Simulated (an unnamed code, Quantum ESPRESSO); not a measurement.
# Rh (Fm-3m): electron–phonon coupling with Quantum ESPRESSO, part 3 of 5

Each step names its level of theory.

So far, highest frequency, solved or plainly interpolated (cm⁻¹): step 4 (phonons and couplings with ph.x: Fermi–Dirac smearing of …) 219. The relaxed cell has a = 3.830 Å (conventional setting).

### 5. Matrix elements on the k mesh: PseudoDojo files, cutoff 1197.3 eV, Fermi–Dirac smearing of 0.1 eV

The exported deformation potentials allow the same Gaussian double-delta sums that other programs print.

This step: DFT PBE, scalar-relativistic, plane waves, PseudoDojo norm-conserving pseudopotentials (unnamed code).

The input, input.yaml:

```yaml
crystal:
  lattice:
    - [0.0, 1.915167435, 1.915167435]
    - [1.915167435, 0.0, 1.915167435]
    - [1.915167435, 1.915167435, 0.0]
  atoms:
    - { symbol: Rh, position: [0.0, 0.0, 0.0] }
kpoints:
  mp_grid: { grid: [10, 10, 10] }
hamiltonian:
  xc: pbe
  pseudopotentials: { kind: nc, accuracy: standard }
scf:
  occupations: { method: fermi_dirac, width: 0.1 }
  n_extra_bands: 10
output:
  eigenvalues: true
basis:
  ecutwfc: 1197.301
phonons:
  method: dfpt
  qmesh: [2, 2, 2]
  temperatures: { t_max: 1000, t_step: 50 }
  qpath:
    path:
      - [[0.0, 0.0, 0.0], [0.5, 0.0, 0.5], [0.625, 0.25, 0.625]]
      - [[0.375, 0.375, 0.75], [0.0, 0.0, 0.0], [0.5, 0.5, 0.5], [0.5, 0.25, 0.75], [0.5, 0.0, 0.5]]
    npoints: 10
  electron_phonon_deformation_potentials: { window_half_width: 2.5 }
```

On the command line:

```
> dft run input.yaml --threads 4 --pin off --max-ram 8192MiB --backend cpu --events-out ev --progress --plain --runs-dir out
```

Numbers of over 12 decimals in the logs are rounded to 6 here.

The log of the run:

```text
[...]
Crystal: 1 atoms, lattice volume = 14.049 Å³
Basis set: ecut = 1197.301 eV, 1363 PW (Γ), exchange–correlation on 64×64×64 points (8 copies of the dense FFT grid, shifted against one another)
Bands: 19, of which v1, the nominal top of the filled ones, is band 9 counted from 1 (8 counted from 0)
Symmetry: 48 space group operations
k-points: 47 of 1000
[...]
SCF iter   1: F=—  HF=-3192.098655 eV  |F-HF|=—  |Δ(HF+E_count)|=         —  Δρ=1.14e-1  dr2=1.59e0  ethr=3.10e-3  ⟨swp⟩=5.5  Hψ=5266  notcnv=0  defer=80
[...]
SCF iter   8: F=-3191.634200 eV  HF=-3191.634200 eV  |F-HF|=4.55e-13  |Δ(HF+E_count)|=  1.55e-11  Δρ=1.20e-7  dr2=5.24e-13  ethr=1.00e-12  ⟨swp⟩=13.7  Hψ=6248  notcnv=0
SCF 1 converged in 8 iterations: F = -3191.634200 eV  dr2 = 5.24e-13
NSCF: frozen V_eff on 47 k-points
[...]
DFPT response loops at q = (0, 0, 0) (fractional): preconditioner auto → Kerker (q_TF=auto, 2.816 Å⁻¹) (partly filled bands, converged f_vac=0.000); β = 1.00, the filter's whole step (`scf.mixing.beta` (0.50) is not read by the response loops under this deck's `scf.mixing.preconditioner`; to damp them name `kerker` or `kerker_dos`, under which they read `scf.mixing.beta`, and type it under 1.00, their step now; both keys bind the ground state too); Anderson in place of MSR1; while a model of the screening serves, it and β = 1 on shorter waves in the place of filter and β
[...]
SCF converged after 8 iterations
Free energy (F): -3191.634200 eV
[...]
Internal energy: -3191.586691 eV  (E = F + TS)
E sigma→0 (E₀):  -3191.610445 eV
Entropy (-TS):   -0.047509 eV (-47.509 meV/atom)
Fermi energy:    22.055527 eV
[...]
--- Band table (eV; the first three rows and the last of 47) ---
  k-point 0: bands = [... 5 lower, 19.0659, 19.0659, 19.0659, 21.0855, 21.0855, 38.2163, 43.5145, 43.5145, ... 6 higher]
  k-point 1: bands = [... 5 lower, 18.9090, 19.2090, 19.2090, 21.0141, 21.0141, 38.7287, 41.6536, 44.0548, ... 6 higher]
  k-point 2: bands = [... 5 lower, 18.7343, 19.4270, 19.4270, 21.0418, 21.0418, 38.5630, 39.7024, 45.4637, ... 6 higher]
  k-point 46: bands = [... 5 lower, 17.6299, 19.2314, 21.0965, 22.9965, 30.1321, 32.7824, 33.2081, 34.5421, ... 6 higher]
--- Phonons (Γ-DFPT): 1 representative perturbation + reference (Σ response iterations 2) ---
  ASR residual: 1.074e-3 → 0.000e0 eV/Å²; symmetrization residual: 6.505e-19 eV/Å²
  ASR residual per site (eV/Å²): 1.07e-3
  Γ frequencies (cm⁻¹): 0.00 0.00 0.00
--- Phonons (arbitrary-q DFPT): 3 irreducible q on the 2×2×2 mesh ---
  q = [0.0000, 0.0000, 0.0000] (star 1, of the zone-centre solve; hermiticity 2.94e-27, symmetrization 6.06e-16): -0.00 -0.00 -0.00
  q = [0.0000, 0.0000, -0.5000] (star 4, 1 solved perturbation in 226 linear systems a pass and spin channel, the states on 116 of 1000 k-point pairs; hermiticity 5.76e-14, symmetrization 1.47e-13): 136.61 136.61 237.89
  q = [0.0000, -0.5000, -0.5000] (star 3, 2 solved perturbations in 204 linear systems a pass and spin channel, the states on 102 of 1000 k-point pairs; hermiticity 3.90e-14, symmetrization 1.92e-13): 176.24 176.24 225.88
  sum rule: each row above includes the acoustic sum rule's correction from the zone centre's row sums; it moved no ω² by more than (1.68 cm⁻¹)²
  mesh force constants: q→R imaginary residual 0.00e0; ASR residual 1.074e-3 → 0.000e0 eV/Å²; symmetrization residual 3.510e-15 eV/Å²
  interpolated dispersion: 62 rows × 3 modes
  density of states and harmonic sums: on the 28×28×28 q-mesh, interpolated from the force constants of a 2×2×2 supercell (no non-analytic term)
  largest difference from the sums on the solved wave vectors: F 6.48e-2 eV, S 9.71e-5 and C_V 3.23e-5 eV/K
  zero-point energy: 0.031231 eV/cell   skipped modes (ω ≤ 0): 3   left out of the sums: 4.56e-5 of the cell's modes: C_V's classical limit lies that fraction below 3 k_B per atom; for a crystal, a wire or a layer, F and S can be off by more, and a phonons.interpolated_qmesh denser along its periods is the remedy for the sampling
Electron–phonon deformation potentials of 2 wavevectors written to <dir>
```

Elapsed: 16 s, on 4 threads of Arm Neoverse V1, shared host; peak memory 1.2 GiB.

In the SCF lines HF is the Harris–Foulkes energy and dr2 the Hartree energy of the density residual, in eV; the loop may stop once dr2 is under the threshold and the program's other checks hold. Hψ counts applications of the Hamiltonian.

This step gave:

```
zero point energy                                                              : 0.03123 eV/cell
share of imaginary modes in the plain interpolation between solved wavevectors : 0
highest frequency, solved or plainly interpolated                              : 237.9 cm⁻¹
Debye temperature (second moment)                                              : 321 K
```

Allen's double-delta sum on the run's k mesh, delta = exp(-(x/sigma)^2)/(sigma sqrt(pi)); at the zone centre the sum is no linewidth. Double-delta sums:

```
q1    q2    q3  star  mode  omega (meV)  lambda_q, sigma 0.05 eV  lambda_q, sigma 0.1 eV  lambda_q, sigma 0.2 eV  lambda_q, sigma 0.3 eV  lambda_q, sigma 0.4 eV  half width at sigma 0.2 (meV)  <D²> at sigma 0.2 ((eV/Å)²)  nesting at sigma 0.2 (1/eV²)
 0     0  -0.5     4     1        16.94                 0.009699                 0.08559                 0.09077                  0.1122                  0.1324                        0.06134                        1.299                        0.3701
 0     0  -0.5     4     2        16.94                 0.009699                 0.08559                 0.09077                  0.1122                  0.1324                        0.06134                        1.299                        0.3701
 0     0  -0.5     4     3        29.49                 0.004431                 0.03873                 0.03952                 0.04716                 0.05946                        0.08098                        1.714                        0.3701
 0  -0.5  -0.5     3     1        21.85                   0.1746                  0.2328                  0.2312                  0.2152                  0.1831                           0.26                        2.521                        0.8082
 0  -0.5  -0.5     3     2        21.85                   0.1746                  0.2328                  0.2312                  0.2152                  0.1831                           0.26                        2.521                        0.8082
 0  -0.5  -0.5     3     3        28.01                   0.2661                  0.2867                   0.191                  0.1412                  0.1195                         0.3529                        3.422                        0.8082
```

Mean over the q mesh without its centre; few wavevectors enter, so none of the widths can be taken as converged. Coupling constant λ, lambda against Gaussian width:

```
Gaussian width (eV)  coupling constant λ, lambda
              0.050                        0.277
              0.100                        0.442
              0.200                        0.406
              0.300                        0.400
              0.400                        0.393
```

Among the solved wavevectors the lowest mode, translations apart, is 137 cm⁻¹, so these are real on this k mesh.

(Continued in part 4 of 5.)

[Logs are printed without paths, hosts, clocks, repeated set-up lines and the standing remarks that a program may print on its own settings, such as how far it seeks lower states.]

[Hosts, paths, dates, database ids (printed as entryN), source tags and the programs' standing remarks are cut or masked in the printed files.]

[This study's Quantum ESPRESSO runs used version 7.5.]
